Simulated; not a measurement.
# MgVCl2O (model structure) sheet: optical absorption

Aim: how much light one layer of MgVCl2O (model structure) absorbs, and at which energies. The structure is a model built here, which may or may not match a known phase.

Method: DFT, PBE+U, plane-wave PAW, default files, scalar-relativistic, independent-particle optical response without local fields.

### 1. Starting point

The cell holds 5 atoms: 1 V, 2 Cl, 1 Mg and 1 O. Its edges and angles: a = 4.110 Å, b = 3.764 Å, c = 30.716 Å, α = 90.0°, β = 90.0°, γ = 90.0°. All Br replaced by Cl in a single layer of MgVBr2O. Vacuum lies along c. The height across the vacuum is the one that the program set for its solve, not the one typed.

### 2. Relaxation

Spectra hang on bond lengths, so the cell is first brought to its minimum.

This step: DFT, PBE+U, plane-wave PAW, default files, scalar-relativistic, relaxation.

input.yaml reads:

```yaml
crystal:
  lattice:
    - [4.10987586, 0.0, 0.0]
    - [0.00027743, 3.76410524, 0.0]
    - [0.0, 0.0, 19.65531238]
  atoms:
    - { symbol: V, position: [1.107e-05, 0.50011676, 0.5], spin: 2.0 }
    - { symbol: Cl, position: [0.0, 0.0, 0.41203586] }
    - { symbol: Cl, position: [2.213e-05, 0.00023353, 0.58796414] }
    - { symbol: Mg, position: [0.50001107, 0.00011676, 0.5] }
    - { symbol: O, position: [0.50001107, 0.50011676, 0.5] }
  periodic: [true, true, false]
magnetization:
  spin_polarized: true
kpoints:
  mp_grid: { grid: [7, 7, 1] }
scf:
  occupations: { method: fermi_dirac, width: 0.05 }
hamiltonian:
  xc: pbe
  pseudopotentials: { kind: paw }
  hubbard: [{ species: V, l: d, u_eff: 3.25 }]
output:
  forces: true
  stress: true
relax:
  f_tol: 0.02
  max_steps: 50
  cell: {}
```

Launch:

```
dft run input.yaml --threads 4 --pin off --max-ram 8192MiB --backend cpu --events-out ev --progress --plain --runs-dir out
```

Numbers of over 12 decimals in the logs are rounded to 6 here.

Log:

```text
Warning: crystal.periodic: the lattice vector that does not repeat stood 0.000° off the slab's normal, 19.655 Å along it as the deck builds it. The run solves the slab on a vector along the normal, 30.716 Å long, with every atom where it was (on the deck's vector they left 16.20 Å outside them, and the widest stretch free of ions among them is 1.73 Å). A fractional position that the run reports is one of the run's ce [...]
crystal.periodic: the lattice vector that does not repeat stood 0.000° off the slab's normal, 19.655 Å along it as the deck builds it. The run solves the slab on a vector along the normal, 30.716 Å long, with every atom where it was (on the deck's vector they left 16.20 Å outside them, and the widest stretch free of ions among them is 1.73 Å). A fractional position that the run reports is one of the run's cell, which [...]
V: projections on atomic orbitals take those of the free atom [Ne] 3s2 3p6 3d3 4s2, of charge +0.00 (hamiltonian.pseudopotentials.projection_atoms); the dataset's partial waves leave at most 5.8e-7 of an orbital's norm unspanned inside its sphere
Cl: projections on atomic orbitals take those of the free atom [Ne] 3s2 3p5, of charge +0.00 (hamiltonian.pseudopotentials.projection_atoms); the dataset's partial waves leave at most 2.1e-7 of an orbital's norm unspanned inside its sphere
Mg: projections on atomic orbitals take those of the free atom [He] 2s2 2p6 3s2, of charge +0.00 (hamiltonian.pseudopotentials.projection_atoms); the dataset's partial waves leave at most 2.0e-8 of an orbital's norm unspanned inside its sphere
O: projections on atomic orbitals take those of the free atom [He] 2s2 2p4, of charge +0.00 (hamiltonian.pseudopotentials.projection_atoms); the dataset's partial waves leave at most 1.9e-8 of an orbital's norm unspanned inside its sphere
Engine: dft, x86_64-unknown-linux-gnu
Pseudopotentials: kind: paw
Pseudopotential: V, paw, valence charge 13, recommended cutoff 420 eV (normal), V.paw
Pseudopotential: Cl, paw, valence charge 7, recommended cutoff 420 eV (normal), Cl.paw
Pseudopotential: Mg, paw, valence charge 10, recommended cutoff 420 eV (normal), Mg.paw
Pseudopotential: O, paw, valence charge 6, recommended cutoff 420 eV (normal), O.paw
Functional definition: PBE
  parameter kappa = 0.804
  parameter beta = 0.066725
  exchange = pbe_x(kappa = kappa, mu = beta*pi^2/3)
  correlation = pbe_c(beta = beta)
Crystal: 5 atoms, lattice volume = 475.174 Å³
Basis set: ecut = 420 eV, 9311 PW (Γ), exchange–correlation on 60×54×432 points (8 copies of the dense FFT grid, shifted against one another)
Bands: 28, of which v1, the nominal top of the filled ones, is band 22 counted from 1 (21 counted from 0)
Symmetry: 2 space group operations
Space group: P-1 (ITA 2), of the structure as read, at distance tolerance 7.8e-5 Å
Magnetic group: BNS 2.4 (UNI 4), of the structure as read, at distance tolerance 7.8e-5 Å
k-points: 25 of 49
Non-local potential: V, projectors of the file, l = 0: 3, l = 1: 2, l = 2: 3, l = 3: 1
Non-local potential: Cl, projectors of the file, l = 0: 2, l = 1: 2, l = 2: 2
Non-local potential: Mg, projectors of the file, l = 0: 3, l = 1: 2, l = 2: 1
Non-local potential: O, projectors of the file, l = 0: 2, l = 1: 2, l = 2: 1
PAW form: soft (Blöchl's): semilocal exchange-correlation on the pseudo side does not see the compensation charge
PAW one-centre angular grid: V, 590 points (default); XC on 64 Gauss nodes
PAW one-centre angular grid: Cl, 110 points (default); XC on 64 Gauss nodes
PAW one-centre angular grid: Mg, 110 points (default); XC on 64 Gauss nodes
PAW one-centre angular grid: O, 110 points (default); XC on 64 Gauss nodes
Initial density: superposition of atomic densities (neutral atoms: chi_scale 0, normalization atom)
Starting moments: Σ|m| = 2 μB on 1 of 5 sites
Initial wavefunctions: pseudopotential atomic-orbital guess
Functional: x = pbe(κ = 0.804, μ = 0.219515), c = pbe(β = 0.066725)
SCF iter   1: F=—  HF=-7567.580468 eV  |F-HF|=—  |Δ(HF+E_count)|=         —  Δρ=2.81e-2 (↑2.81e-2 ↓2.28e-2)  dr2=1.01e1  dr2_m=9.09e-1  M=3.000 μB ∫|m|=3.178 μB  β_m=1.00  ethr=3.10e-3  ⟨swp⟩=18.5  Hψ=11251  notcnv=0
preconditioner: auto → Resta (q_TF=auto, 1.828 Å⁻¹)  ε∞=1.7  [insulator: Δε(μ)=0.223 eV  Ē_g=10.264 eV  σ=0.050 eV  W_gap=0.80  n_scr=48 (ndim 8)  ℏωp=8.5 eV  f_vac=0.782  D(μ)=0.32/eV (n_scr^D=2)  ε∞_Penn≈1.7  vacuum switching on, ρ_ref=7.6e-3 e/Å³]
spin=Collinear: Resta preconditioning applied to the charge; magnetization (m = ρ↑ − ρ↓) channel mixes plain (no charge-response kernel on spin).
SCF iter   2: F=—  HF=-7565.930145 eV  |F-HF|=—  |Δ(HF+E_count)|=    1.65e0  Δρ=8.33e-3 (↑8.33e-3 ↓6.85e-3)  dr2=1.13e0  dr2_m=9.10e-3  M=3.000 μB ∫|m|=3.197 μB  β_m=1.00  ethr=3.10e-3  ⟨swp⟩=4.4  Hψ=3812  notcnv=0  defer=53
SCF iter   3: F=—  HF=-7566.183714 eV  |F-HF|=—  |Δ(HF+E_count)|=   2.54e-1  Δρ=5.56e-3 (↑5.56e-3 ↓5.04e-3)  dr2=2.78e-1  dr2_m=2.31e-3  M=3.000 μB ∫|m|=3.175 μB  β_m=1.00  ethr=2.63e-3  ⟨swp⟩=3.0  Hψ=2690  notcnv=0  defer=49
SCF iter   4: F=—  HF=-7566.385538 eV  |F-HF|=—  |Δ(HF+E_count)|=   2.02e-1  Δρ=1.41e-3 (↑1.41e-3 ↓1.06e-3)  dr2=2.60e-2  dr2_m=4.02e-4  M=3.000 μB ∫|m|=3.158 μB  β_m=0.30  ethr=6.46e-4  ⟨swp⟩=4.3  Hψ=3572  notcnv=0  defer=47
SCF iter   5: F=—  HF=-7566.514526 eV  |F-HF|=—  |Δ(HF+E_count)|=   1.29e-1  Δρ=7.79e-4 (↑6.51e-4 ↓7.79e-4)  dr2=6.76e-3  dr2_m=2.88e-4  M=3.000 μB ∫|m|=3.148 μB  β_m=1.00  ethr=6.04e-5  ⟨swp⟩=2.8  Hψ=2869  notcnv=0  defer=47
SCF iter   6: F=—  HF=-7566.579836 eV  |F-HF|=—  |Δ(HF+E_count)|=   6.53e-2  Δρ=3.11e-4 (↑3.11e-4 ↓2.10e-4)  dr2=5.50e-4  dr2_m=5.31e-5  M=3.000 μB ∫|m|=3.137 μB  β_m=1.00  ethr=1.57e-5  ⟨swp⟩=2.6  Hψ=2870  notcnv=0  defer=47
SCF iter   7: F=—  HF=-7566.614248 eV  |F-HF|=—  |Δ(HF+E_count)|=   3.44e-2  Δρ=2.07e-4 (↑2.07e-4 ↓1.23e-4)  dr2=2.50e-4  dr2_m=2.04e-5  M=3.000 μB ∫|m|=3.129 μB  β_m=0.30  ethr=1.28e-6  ⟨swp⟩=2.6  Hψ=2733  notcnv=0  defer=47
Mixer restart at iter 7: flushing history
spin-set hold released at iteration 7 (site moments contracting): the magnetisation degrees of freedom join the quasi-Newton model from the next iteration; the mixer history was flushed
SCF iter   8: F=—  HF=-7566.631933 eV  |F-HF|=—  |Δ(HF+E_count)|=   1.77e-2  Δρ=1.97e-4 (↑1.97e-4 ↓8.62e-5)  dr2=1.65e-4  dr2_m=3.05e-5  M=3.000 μB ∫|m|=3.125 μB  β_m=0.65  ethr=5.82e-7  ⟨swp⟩=2.4  Hψ=2542  notcnv=0  defer=47
[...]
SCF iter   1: F=—  HF=-7567.452553 eV  |F-HF|=—  |Δ(HF+E_count)|=         —  Δρ=2.51e-2 (↑2.51e-2 ↓2.08e-2)  dr2=9.70e0  dr2_m=6.90e-1  M=3.000 μB ∫|m|=3.166 μB  β_m=1.00  ethr=3.10e-3  ⟨swp⟩=17.6  Hψ=10694  notcnv=0
preconditioner: auto → Resta (q_TF=auto, 1.801 Å⁻¹)  ε∞=1.7  [insulator: Δε(μ)=0.127 eV  Ē_g=10.000 eV  σ=0.050 eV  W_gap=0.56  n_scr=56 (ndim 8)  ℏωp=8.1 eV  f_vac=0.788  D(μ)=0.69/eV (n_scr^D=4)  ε∞_Penn≈1.7  vacuum switching on, ρ_ref=7.3e-3 e/Å³]
spin=Collinear: Resta preconditioning applied to the charge; magnetization (m = ρ↑ − ρ↓) channel mixes plain (no charge-response kernel on spin).
SCF iter   2: F=—  HF=-7566.033044 eV  |F-HF|=—  |Δ(HF+E_count)|=    1.42e0  Δρ=7.92e-3 (↑7.92e-3 ↓6.50e-3)  dr2=1.03e0  dr2_m=1.10e-2  M=3.000 μB ∫|m|=3.217 μB  β_m=1.00  ethr=3.10e-3  ⟨swp⟩=4.2  Hψ=3539  notcnv=0  defer=51
SCF iter   3: F=—  HF=-7566.382961 eV  |F-HF|=—  |Δ(HF+E_count)|=   3.50e-1  Δρ=5.34e-3 (↑5.34e-3 ↓4.79e-3)  dr2=2.90e-1  dr2_m=2.76e-3  M=3.000 μB ∫|m|=3.195 μB  β_m=1.00  ethr=2.39e-3  ⟨swp⟩=3.1  Hψ=2668  notcnv=0  defer=44
SCF iter   4: F=—  HF=-7566.608633 eV  |F-HF|=—  |Δ(HF+E_count)|=   2.26e-1  Δρ=1.27e-3 (↑1.27e-3 ↓9.56e-4)  dr2=1.91e-2  dr2_m=4.50e-4  M=3.000 μB ∫|m|=3.177 μB  β_m=0.30  ethr=6.75e-4  ⟨swp⟩=4.4  Hψ=3110  notcnv=0  defer=44
SCF iter   5: F=—  HF=-7566.750995 eV  |F-HF|=—  |Δ(HF+E_count)|=   1.42e-1  Δρ=6.52e-4 (↑5.56e-4 ↓6.52e-4)  dr2=5.49e-3  dr2_m=2.90e-4  M=3.000 μB ∫|m|=3.167 μB  β_m=1.00  ethr=4.45e-5  ⟨swp⟩=2.8  Hψ=3015  notcnv=0  defer=44
SCF iter   6: F=—  HF=-7566.821996 eV  |F-HF|=—  |Δ(HF+E_count)|=   7.10e-2  Δρ=3.98e-4 (↑3.98e-4 ↓2.46e-4)  dr2=1.15e-3  dr2_m=5.90e-5  M=3.000 μB ∫|m|=3.154 μB  β_m=0.30  ethr=1.28e-5  ⟨swp⟩=3.0  Hψ=2972  notcnv=0  defer=43
SCF iter   7: F=—  HF=-7566.859148 eV  |F-HF|=—  |Δ(HF+E_count)|=   3.72e-2  Δρ=2.25e-4 (↑2.25e-4 ↓1.66e-4)  dr2=4.28e-4  dr2_m=7.69e-5  M=3.000 μB ∫|m|=3.148 μB  β_m=0.30  ethr=2.66e-6  ⟨swp⟩=2.7  Hψ=2558  notcnv=0  defer=43
Mixer restart at iter 7: flushing history
spin-set hold released at iteration 7 (site moments contracting): the magnetisation degrees of freedom join the quasi-Newton model from the next iteration; the mixer history was flushed
SCF iter   8: F=—  HF=-7566.877939 eV  |F-HF|=—  |Δ(HF+E_count)|=   1.88e-2  Δρ=2.35e-4 (↑2.35e-4 ↓9.45e-5)  dr2=1.86e-4  dr2_m=8.08e-5  M=3.000 μB ∫|m|=3.142 μB  β_m=0.65  ethr=9.96e-7  ⟨swp⟩=2.8  Hψ=2612  notcnv=0  defer=43
SCF iter   9: F=—  HF=-7566.898156 eV  |F-HF|=—  |Δ(HF+E_count)|=   2.02e-2  Δρ=3.86e-4 (↑3.20e-4 ↓3.86e-4)  dr2=2.09e-3  dr2_m=3.10e-5  M=3.000 μB ∫|m|=3.128 μB  β_m=0.50  ethr=4.33e-7  ⟨swp⟩=3.8  Hψ=3337  notcnv=0  defer=43
SCF iter  10: F=—  HF=-7566.897675 eV  |F-HF|=—  |Δ(HF+E_count)|=   4.81e-4  Δρ=9.15e-5 (↑9.15e-5 ↓5.50e-5)  dr2=8.51e-6  dr2_m=2.31e-5  M=3.000 μB ∫|m|=3.127 μB  β_m=0.75  ethr=4.33e-7  ⟨swp⟩=3.0  Hψ=2862  notcnv=0  defer=45
SCF iter  11: F=—  HF=-7566.897717 eV  |F-HF|=—  |Δ(HF+E_count)|=   4.25e-5  Δρ=3.45e-5 (↑3.45e-5 ↓2.27e-5)  dr2=9.74e-7  dr2_m=3.61e-6  M=3.000 μB ∫|m|=3.124 μB  β_m=0.87  ethr=1.98e-8  ⟨swp⟩=3.0  Hψ=2899  notcnv=0  defer=45
SCF iter  12: F=—  HF=-7566.897724 eV  |F-HF|=—  |Δ(HF+E_count)|=   7.18e-6  Δρ=1.21e-5 (↑1.21e-5 ↓6.12e-6)  dr2=1.03e-6  dr2_m=1.73e-7  M=3.000 μB ∫|m|=3.123 μB  β_m=0.81  ethr=2.26e-9  ⟨swp⟩=3.1  Hψ=2960  notcnv=0  defer=45
SCF iter  13: F=—  HF=-7566.897724 eV  |F-HF|=—  |Δ(HF+E_count)|=   7.52e-8  Δρ=6.05e-6 (↑6.05e-6 ↓2.28e-6)  dr2=2.92e-7  dr2_m=2.92e-8  M=3.000 μB ∫|m|=3.123 μB  β_m=0.80  ethr=2.26e-9  ⟨swp⟩=2.6  Hψ=2523  notcnv=0  defer=45
iter 14 met the thresholds in force, and the SCF goes on: an eigenvalue changes by 0.97 meV, over its tolerance of 0.50 meV (output.eigenvalues, Limitations)
SCF iter  14: F=-7566.897724 eV  HF=-7566.897724 eV  |F-HF|=2.17e-8  |Δ(HF+E_count)|=   3.12e-8  Δρ=2.10e-6 (↑2.10e-6 ↓1.24e-6)  dr2=4.65e-8  dr2_m=5.24e-9  M=3.000 μB ∫|m|=3.123 μB  β_m=0.77  ethr=2.33e-10  ⟨swp⟩=3.9  Hψ=3582  notcnv=0
iter 15 met the thresholds in force, and the SCF goes on: an eigenvalue changes by 0.10 meV, over its tolerance of 0.06 meV (output.eigenvalues, Limitations)
SCF iter  15: F=-7566.897724 eV  HF=-7566.897724 eV  |F-HF|=2.02e-9  |Δ(HF+E_count)|=   1.18e-8  Δρ=8.21e-7 (↑8.21e-7 ↓3.33e-7)  dr2=1.74e-9  dr2_m=1.31e-9  M=3.000 μB ∫|m|=3.123 μB  β_m=1.00  ethr=1.08e-10  ⟨swp⟩=1.5  Hψ=4524  notcnv=0
Mixer restart at iter 15: flushing history
SCF iter  16: F=-7566.897724 eV  HF=-7566.897724 eV  |F-HF|=3.94e-9  |Δ(HF+E_count)|=   5.63e-9  Δρ=4.90e-7 (↑4.90e-7 ↓3.70e-7)  dr2=5.33e-9  dr2_m=2.66e-10  M=3.000 μB ∫|m|=3.123 μB  ethr=4.04e-12  ⟨swp⟩=1.3  Hψ=4703  notcnv=0
SCF 1 converged in 16 iterations: F = -7566.897724 eV  dr2 = 5.33e-9
a single-point calculation of the run's input, under the relaxation's own `scf.mixing.negative_modes` where the relaxation goes by `scf.lower_state_search: light` itself or types `scf.max_iter`, was made at the relaxed geometry, from the atoms, in 16 SCF iterations in all. It converged +0.0 meV from the relaxation's final energy, with moments (2.24, 0.00, 0.00, 0.00, 0.03 Bohr magnetons, atom by atom), which does not count as lower, and the relaxation's result stands. No further magnetic order was relaxed to its end, and one can end lower (see `relax.adjacent_minimum`).
SCF converged after 8 iterations
Magnetization: 3.0000 μB (23.0000 up, 20.0000 down)
Absolute magnetization: 3.1226 μB (∫|ρ↑−ρ↓|, with the PAW one-centre terms)
Spin contamination: 0.0095 ħ² per cell (⟨S²⟩ above its minimum at these occupations)
Per-site moments (μB) at R_I (Å): [(2.243028, 0.888275), (-0.00311724, 1.055017), (-0.00311724, 1.055017), (0.00215723, 0.809141), (0.032274, 0.809141)]
Free energy (F): -7566.897724 eV
Harris-Foulkes:  -7566.897724 eV  (|F-HF|=1.37e-8)
Internal energy: -7566.897724 eV  (E = F + TS)
E sigma→0 (E₀):  -7566.897724 eV
Fermi energy:    -3.870313 eV
--- Per-component energies (eV) ---
  E_band       = -1148.989002
  E_kinetic    = 908.680337
  E_local      = -68004.707196  (includes V_loc(G=0)·N_el)
  E_nonlocal   = 161.224953
  E_hartree    = 33294.984090
  E_xc         = -446.486778
  E_vxc        = -539.479546  (∫ρ·V_xc dr)
  E_hubbard    = 0.991772  (on-site DFT+U / exact-exchange correction)
  E_vhub       = -3.905738  (the Hubbard potential's part of the band-sum identity)
  E_paw        = -2886.024799  (= ΣΔE_a)
  E_vpaw       = -260.772876  (= ΣTr[D̂ρ^β])
  E_aug_tail   = 0.002913  (compensation charges beyond the density's cutoff)
  E_ewald      = 29404.436985
  E_smearing   = -0.000000  (= −TS)
  E_closure    = 0.000000  (closes the sum)
  Σ components = -7566.897724   (vs F -7566.897724, Δ=0.00e0)
--- Forces (eV/Å), atoms counted from 1 ---
  atom   1  V      0.00000000     0.00000000     0.00000000
  atom   2  Cl    -0.00000000     0.00000473     0.00008404
  atom   3  Cl     0.00000000    -0.00000473    -0.00008404
  atom   4  Mg     0.00000000     0.00000000     0.00000000
  atom   5  O      0.00000000     0.00000000     0.00000000
  max |Σ_I F_I| component: 0.00e0 eV/Å
--- 2D stress c σ (N/m, compression-positive) ---
        0.012237      -0.000008       0.000000
       -0.000008       0.011150       0.000000
        0.000000       0.000000       0.000000
  P = ½ c Tr σ = 0.0117 N/m
--- Relaxed structure (6 steps of the walk, 6 accepted, 2 SCFs on fresh bases) ---
  F+E_penalty+E_count = -7566.89772442 eV   max|allowed force component| = 8.404e-5 eV/Å   (the final SCF, on the basis selected at the relaxed cell)
  cell:  # Å, volume = 518.9742 Å³
    - [4.306786, -0.000158608, 0]
    - [0.000145458, 3.923105, 0]
    - [0, 0, 30.715851]
  atoms:
    - { symbol: V, position: [1.1068000000022968e-5, 0.500117, 0.319954] }
    - { symbol: Cl, position: [1.1063850478176972e-5, 0.000116466, 0.266520] }
    - { symbol: Cl, position: [1.1072149521868965e-5, 0.000117058, 0.373387] }
    - { symbol: Mg, position: [0.500011, 0.000116762, 0.319954] }
    - { symbol: O, position: [0.500011, 0.500116762, 0.319954] }
```

Wall time 1.8 min (4 threads of Intel Xeon Platinum 8488C (Sapphire Rapids), shared host); peak memory 1.5 GiB; 6.2 min of CPU time.

With the open boundary the program solves in a cell lengthened to 30.7 Å along the normal; volumes below are of that cell.

The steps of the relaxation:

```csv
step,energy less that of the first step (eV),largest force component (eV/Å),volume (Å³)
1,0.0000,0.2865,475.17
2,-0.1772,0.1149,495.45
3,-0.2324,0.0712,513.40
4,-0.2348,0.0070,517.90
5,-0.2349,0.0000,517.84
6*,-0.2471,0.0002,517.84
7,-0.2471,0.0000,518.97
8*,-0.2473,0.0001,518.97
8*,-0.2473,0.0001,518.97
```

Relaxation steps marked * repeat the geometry before them on a plane-wave basis chosen anew for their cell, so energy and pressure can jump there.

Forces are held to the 2 operations that the run works with; a distortion that breaks them can't arise in this run.

```csv
cell as run,before,after,change
a (Å),4.110,4.307,+4.8 %
b (Å),3.764,3.923,+4.2 %
```

The atoms that moved most (Å, along periodic axes as changes of fractional coordinates times the final cell, across vacuum about the mean position):

```csv
atom,dx,dy,dz,length
Cl3,0.000,0.000,-0.088,0.088
Cl2,0.000,0.000,0.088,0.088
```

The relaxed structure:

```xyz
5
Lattice="4.3068 -0.0002 0.0000 0.0001 3.9231 0.0000 0.0000 0.0000 30.7159" Properties=species:S:1:pos:R:3
V     0.0001    1.9620    9.8277
Cl    0.0000    0.0005    8.1864
Cl    0.0000    0.0005   11.4689
Mg    2.1534    0.0004    9.8277
O     2.1535    1.9619    9.8277
```

The relaxation ends with a largest force component of 8.4e-5 eV/Å.

[end of part 1 of 2]

[Logs are printed without paths, hosts, clocks, repeated set-up lines and the standing remarks that a program may print on its own settings, such as how far it seeks lower states.]

[Hosts, paths, dates, database ids (printed as entryN), source tags and the programs' standing remarks are cut or masked in the printed files.]
